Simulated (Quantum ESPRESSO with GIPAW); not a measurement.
# Strain and the 67Zn shielding in ZnF2

GIPAW runs (PBEsol, plane-wave PAW from pslibrary 1.0.0 recipes, cutoffs 55 and 330 Ry, one 5×5×7 mesh for all shielding runs; Quantum ESPRESSO with GIPAW, a patched development version; no spin-orbit coupling, no macroscopic shape term) on ZnF2, space group P4_2/mnm before straining. The cell below is strained along the z axis of the cell given, with the other two held, and the atoms are relaxed in pw.x at each strain, zero included.

```xyz
6
Lattice="4.7048 0.0000 0.0000 0.0000 4.7048 0.0000 0.0000 0.0000 3.1338" Properties=species:S:1:pos:R:3 pbc="T T T"
Zn    2.3524    2.3524    1.5669
Zn    0.0000    0.0000    0.0000
F     3.7812    0.9236    1.5669
F     3.2760    3.2760    0.0000
F     0.9236    3.7812    1.5669
F     1.4288    1.4288    0.0000
```

The cell is an entry of the Crystallography Open Database.

The bonds are those of Zn (atom 1; ZnF6). One row is withheld.

```csv
strain (%),mean bond (Å),σ_iso Zn (ppm),σ_iso F (ppm),span Zn (ppm)
-2,2.0183,1780.82,339.90,85.6
-1.5,2.0220,?,?,?
-1,2.0256,1790.85,339.23,89.5
0,2.0335,1801.44,338.44,90.2
+0.5,2.0375,1806.70,338.03,90.2
+1,2.0415,1811.87,337.60,90.0
+2,2.0494,1821.77,336.69,91.1
```

**Task.** Fit σ_iso of Zn against strain, judge whether a straight line is enough, and predict the withheld row at -1.5 %.

1. With n = 6: Σx = 0.500, Σy = 10813.45, Σx² = 10.2500, Σxy = 1006.270.

2. Slope b = (nΣxy − ΣxΣy)/(nΣx² − (Σx)²) = 10.30 ppm per %, intercept a = (Σy − bΣx)/n = 1801.38 ppm.

3. Residuals (run less line), in the order of the table: +0.04, -0.23, +0.06, +0.17, +0.19, -0.21 ppm. They show no clear bend at this precision, so the line is kept.

4. At -1.5 % (inside the fitted range) the line gives 1785.93 ppm.

5. The run gives:

```csv
strain (%),mean bond (Å),σ_iso Zn (ppm),σ_iso F (ppm),span Zn (ppm)
-1.5,2.0220,1786.01,339.57,87.0
```

Prediction less run: the line misses by -0.08 ppm. Stretching by 1 % shields Zn by about 10 ppm, or 13 ppm for 0.01 Å of mean bond length. The shift moves the opposite way, scaled by the slope of a reference line. Over the table σ of F goes from 339.90 to 336.69 ppm. Zero strain is the database's lattice with relaxed atoms, not this functional's rest cell, and neither cutoff nor mesh was tested for the slopes. The omitted shape term, common to all sites, changes with strain too. This build of gipaw.x prints that it is not audited and that its numbers are no references by themselves. The relaxations ran on cheaper settings and stop at small residual forces, which adds noise that small residuals can't be told from. 67Zn is quadrupolar, so a real line also moves with the field gradient, which is not computed here.

Wall times in the study that this comes from, which may hold more runs than are used here (PBEsol, ZnF2, 6 atoms, k-mesh 5×5×7, cutoff 55 Ry), all on 4 MPI ranks of Arm Neoverse V1, shared host:

| program | run | runs | wall time |
| --- | --- | --- | --- |
| Quantum ESPRESSO's pw.x | SCF | 7 | 24 to 27 s each |
| Quantum ESPRESSO's gipaw.x | NMR shieldings | 7 | 4.5 to 4.6 min each |

Each time is that of one step. Some steps read the files of earlier runs, which need not all be listed here.

[Banner, clock, file and message-heading lines were taken out of the pw.x and gipaw.x logs.]

[Logs are printed without paths, hosts, clocks, repeated set-up lines and the standing remarks that a program may print on its own settings, such as how far it seeks lower states.]

[Hosts, paths, dates, database ids (printed as entryN), source tags and the programs' standing remarks are cut or masked in the printed files.]

[This study's Quantum ESPRESSO runs used a patched development version (8.0dev).]
